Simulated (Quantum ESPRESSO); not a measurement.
# Ti K-edge XANES of CaTiO3 (perovskite at 1598 K, I4/mcm), part 2 of 2

Aim: the near-edge shape at the Ti K edge of CaTiO3 (perovskite at 1598 K, I4/mcm), and what the core hole does to it.

Quantum ESPRESSO 7.5; X-ray absorption near-edge structure, plane-wave PAW PBEsol, one-electron final states by a Lanczos continued fraction.

So far. Step 8 (Spectrum with FCH, Ti atom 1): The hole costs E(hole) − E(ground) = 4971.27 eV, and the lowest empty level of the hole cell lies at 7.70 eV, which puts the zero at 4978.97 eV. One term is added: -22.82 eV, since the hole is spin-paired here and a spin-polarised one costs that much less in the free atom (computed apart). The photon energy is then 4956.15 eV. The tabulated edge of the element is 4966 eV.

### Step 13. Cell with HCH, Ti atom 1

The holes are 5.5 Å apart. Half a hole is Slater's transition state, a compromise that weakens the attraction.

Changed against the first core-hole run: core hole from full to half.

The input, scf.in:

```
&control
   calculation='scf', prefix='x', pseudo_dir='../pp', outdir='tmp', tprnfor=.true.
/
&system
   ibrav=0, nat=10, ntyp=4, nbnd=36
   ecutwfc=47, ecutrho=360
   occupations='fixed'
   tot_charge=0.5
/
&electrons
   conv_thr=1.0e-07, electron_maxstep=120
   mixing_beta=0.5
/
ATOMIC_SPECIES
Ti0 1.0 Ti.pbesol-nx-kjpaw-1shch.UPF
Ti 1.0 Ti.pbesol-nx-kjpaw.UPF
Ca 1.0 Ca.pbesol-spn-kjpaw.UPF
O 1.0 O.pbesol-n-kjpaw.UPF
CELL_PARAMETERS angstrom
  -5.49840000 0.00000000 0.00000000
  0.00000000 5.49840000 0.00000000
  2.74920000 -2.74920000 -3.89140000
ATOMIC_POSITIONS crystal
Ti0  0.50000000 0.50000000 0.00000000
Ti   0.00000000 0.00000000 0.00000000
Ca   0.25000000 0.75000000 0.50000000
Ca   0.75000000 0.25000000 0.50000000
O    0.27160000 0.77160000 0.00000000
O    0.22840000 0.27160000 0.00000000
O    0.72840000 0.22840000 0.00000000
O    0.77160000 0.72840000 0.00000000
O    0.25000000 0.25000000 0.50000000
O    0.75000000 0.75000000 0.50000000
K_POINTS automatic
5 5 5 0 0 0
```

The run is started by

```console
> OMP_NUM_THREADS=1 mpirun --oversubscribe --bind-to none -np 4 pw.x -nk 4 -in scf.in > scf.out
```

It took 1.8 min on 4 MPI ranks of Arm Neoverse V1, shared host; peak memory 0.21 GiB.

Energy with the hole: -93209.364 eV, cores included.

### Step 14. Spectrum with HCH, Ti atom 1

Changed against the first core-hole run: core hole from full to half.

The input, xspectra.in:

```
&input_xspectra
   calculation='xanes_dipole', edge='K'
   prefix='x', outdir='tmp', xiabs=1, xe0=7.8421
   xonly_plot=.false., x_save_file='xanes.sav'
   xniter=3000, xcheck_conv=20, xerror=0.005
   xcoordcrys=.false., xepsilon(1)=1, xepsilon(2)=0, xepsilon(3)=0
/
&plot
   xnepoint=413, xemin=-10, xemax=45, terminator=.true., cut_occ_states=.true.
   xgamma=0.4
/
&pseudos
   filecore='../Ti.wfc'
/
&cut_occ
   cut_desmooth=0.1, cut_stepl=0.05, cut_stepu=0.05, cut_ierror=1e-5
/
5 5 5 0 0 0
```

The run is started by

```console
> OMP_NUM_THREADS=1 mpirun --oversubscribe --bind-to none -np 4 xspectra.x -nk 4 -in xspectra.in > xspectra.out
```

Elapsed: 2.8 min, on 4 MPI ranks; peak memory 0.15 GiB; 11 min of CPU time.

| E (eV) | first run | this run |
| --- | --- | --- |
| -2.0 | 0.02 | 0.02 |
| -1.0 | 0.02 | 0.02 |
| 0.0 | 0.03 | 0.03 |
| 1.0 | 0.04 | 0.04 |
| 2.0 | 0.06 | 0.10 |
| 3.0 | 0.14 | 0.16 |
| 4.0 | 0.09 | 0.16 |
| 5.0 | 0.19 | 0.48 |
| 6.0 | 0.63 | 0.38 |
| 7.0 | 0.21 | 0.14 |
| 8.0 | 0.11 | 0.12 |
| 9.0 | 0.13 | 0.15 |
| 10.0 | 0.18 | 0.28 |
| 11.0 | 0.34 | 0.40 |
| 12.0 | 0.45 | 0.41 |
| 13.0 | 0.50 | 0.68 |
| 14.0 | 0.98 | 2.33 |
| 15.0 | 3.97 | 4.55 |
| 16.0 | 4.81 | 3.17 |
| 17.0 | 2.70 | 2.21 |
| 18.0 | 2.05 | 1.80 |
| 19.0 | 1.80 | 1.64 |
| 20.0 | 1.29 | 1.25 |
| 21.0 | 1.51 | 2.29 |
| 22.0 | 2.83 | 3.46 |
| 23.0 | 4.13 | 4.52 |
| 24.0 | 4.56 | 4.21 |
| 25.0 | 3.66 | 2.96 |
| 26.0 | 2.27 | 2.40 |
| 27.0 | 2.35 | 1.97 |
| 28.0 | 1.85 | 1.75 |
| 29.0 | 1.73 | 2.31 |
| 30.0 | 2.34 | 2.77 |
| 31.0 | 3.11 | 3.64 |
| 32.0 | 3.22 | 2.22 |

Against the first run the r.m.s. difference is 27 %. A shift of -0.6 eV leaves 6 %. The highest intensity below 24 eV goes from 15.5 eV (5.02) to 14.6 eV (4.66).

### Step 15. With and without the hole

Both curves are counted from their own zero, so only the shift of weight within the empty states shows.

| E (eV) | no hole | FCH |
| --- | --- | --- |
| -2.0 | 0.02 | 0.02 |
| -1.0 | 0.03 | 0.02 |
| 0.0 | 0.03 | 0.03 |
| 1.0 | 0.06 | 0.04 |
| 2.0 | 0.11 | 0.06 |
| 3.0 | 0.23 | 0.14 |
| 4.0 | 0.43 | 0.09 |
| 5.0 | 0.40 | 0.19 |
| 6.0 | 0.26 | 0.63 |
| 7.0 | 0.13 | 0.21 |
| 8.0 | 0.13 | 0.11 |
| 9.0 | 0.23 | 0.13 |
| 10.0 | 0.34 | 0.18 |
| 11.0 | 0.35 | 0.34 |
| 12.0 | 0.49 | 0.45 |
| 13.0 | 1.27 | 0.50 |
| 14.0 | 4.25 | 0.98 |
| 15.0 | 3.72 | 3.97 |
| 16.0 | 2.19 | 4.81 |
| 17.0 | 1.99 | 2.70 |
| 18.0 | 1.70 | 2.05 |
| 19.0 | 1.13 | 1.80 |
| 20.0 | 1.79 | 1.29 |
| 21.0 | 3.01 | 1.51 |
| 22.0 | 3.89 | 2.83 |
| 23.0 | 4.51 | 4.13 |
| 24.0 | 3.87 | 4.56 |
| 25.0 | 2.58 | 3.66 |
| 26.0 | 2.54 | 2.27 |
| 27.0 | 1.93 | 2.35 |
| 28.0 | 2.24 | 1.85 |
| 29.0 | 2.57 | 1.73 |
| 30.0 | 3.57 | 2.34 |
| 31.0 | 3.05 | 3.11 |
| 32.0 | 2.00 | 3.22 |

With each curve scaled to its own mean, the area from −2 to 6 eV with the hole is 0.9 against 1.4, and the centre of weight from −1 to 20 eV moves by +0.9 eV (first and strongest maxima below 20 eV: 4.2 eV (0.44) and 13.9 eV (4.29) without the hole, 5.9 eV (0.66) and 15.5 eV (5.02) with it), while the pattern of peaks shifts by +1.2 eV: the weight at the onset falls. The hole also narrows the gap from 1.8 to 0.6 eV by pulling down the level that sets the zero, so features seem to sit higher above it.

### Step 16. What came out

```json
{
  "absorber and edge": "Ti K, atom 1 of the ground-state input (counted from 1)",
  "surroundings": "6 O at 1.95 Å (octahedral, site symmetry 4/m)",
  "highest intensity below 24 eV": "15.5 eV above the zero, height 5.02",
  "photon energy of the zero, with the added terms": "4956.2 eV (raw 4979.0 eV; PBEsol puts this hole about 6 eV below PBE, itself good to a few eV)"
}
```

The Ti K edge of atom 1, with 6 O at 1.95 Å (octahedral, site symmetry 4/m), has its highest intensity of the first 24 eV at 15.5 eV above the zero, near 4972 eV in photon energy (PBEsol puts this hole about 6 eV below PBE, itself good to a few eV), 5.0 times the mean level of the first 20 eV (Lorentzian half width 0.4 eV). With each curve scaled to its own mean, the area from −2 to 6 eV with the hole is 0.9 against 1.4, and the centre of weight from −1 to 20 eV moves by +0.9 eV (first and strongest maxima below 20 eV: 4.2 eV (0.44) and 13.9 eV (4.29) without the hole, 5.9 eV (0.66) and 15.5 eV (5.02) with it), while the pattern of peaks shifts by +1.2 eV: the weight at the onset falls. The hole also narrows the gap from 1.8 to 0.6 eV by pulling down the level that sets the zero, so features seem to sit higher above it. The neutral-cell energy lies +0.7 eV from the charged-cell zero, a gap made of the charged-cell error and of where the added electron settles. Changing the core hole from full to half alters the shape by 27 % r.m.s., so the choice matters here. At the Ti K edge of atom 1 polarisation matters most near 18.7 eV, where the curves differ by 0.3 on this scale. The strongest dipole feature below the main edge lies at 5.9 eV (height 0.66); the site has an inversion centre, so it comes from p states mixed with the neighbours' empty states, not from local p–d mixing. Quadrupole 1s→3d transitions, which feed the pre-edge, are not in the dipole spectrum. The holes are only 5.5 Å apart, so the shape is probably not converged with cell size; no larger cell was run here. Lifetime broadening is put in by hand, and intensities beyond about 20 eV depend on it and on the partial waves. The structure is a published determination, not relaxed.

[Logs are printed without paths, hosts, clocks, repeated set-up lines and the standing remarks that a program may print on its own settings, such as how far it seeks lower states.]

[Hosts, paths, dates, database ids (printed as entryN), source tags and the programs' standing remarks are cut or masked in the printed files.]

[Lists of maxima count a maximum above −3 eV only where it reaches 4 % of the highest in the window and stands out from its surroundings by 2 % of it (1.5 % where it reaches 55 %); shoulders and weaker maxima are passed over, and of the rest the first, up to two pre-edge ones and the few strongest are named.]
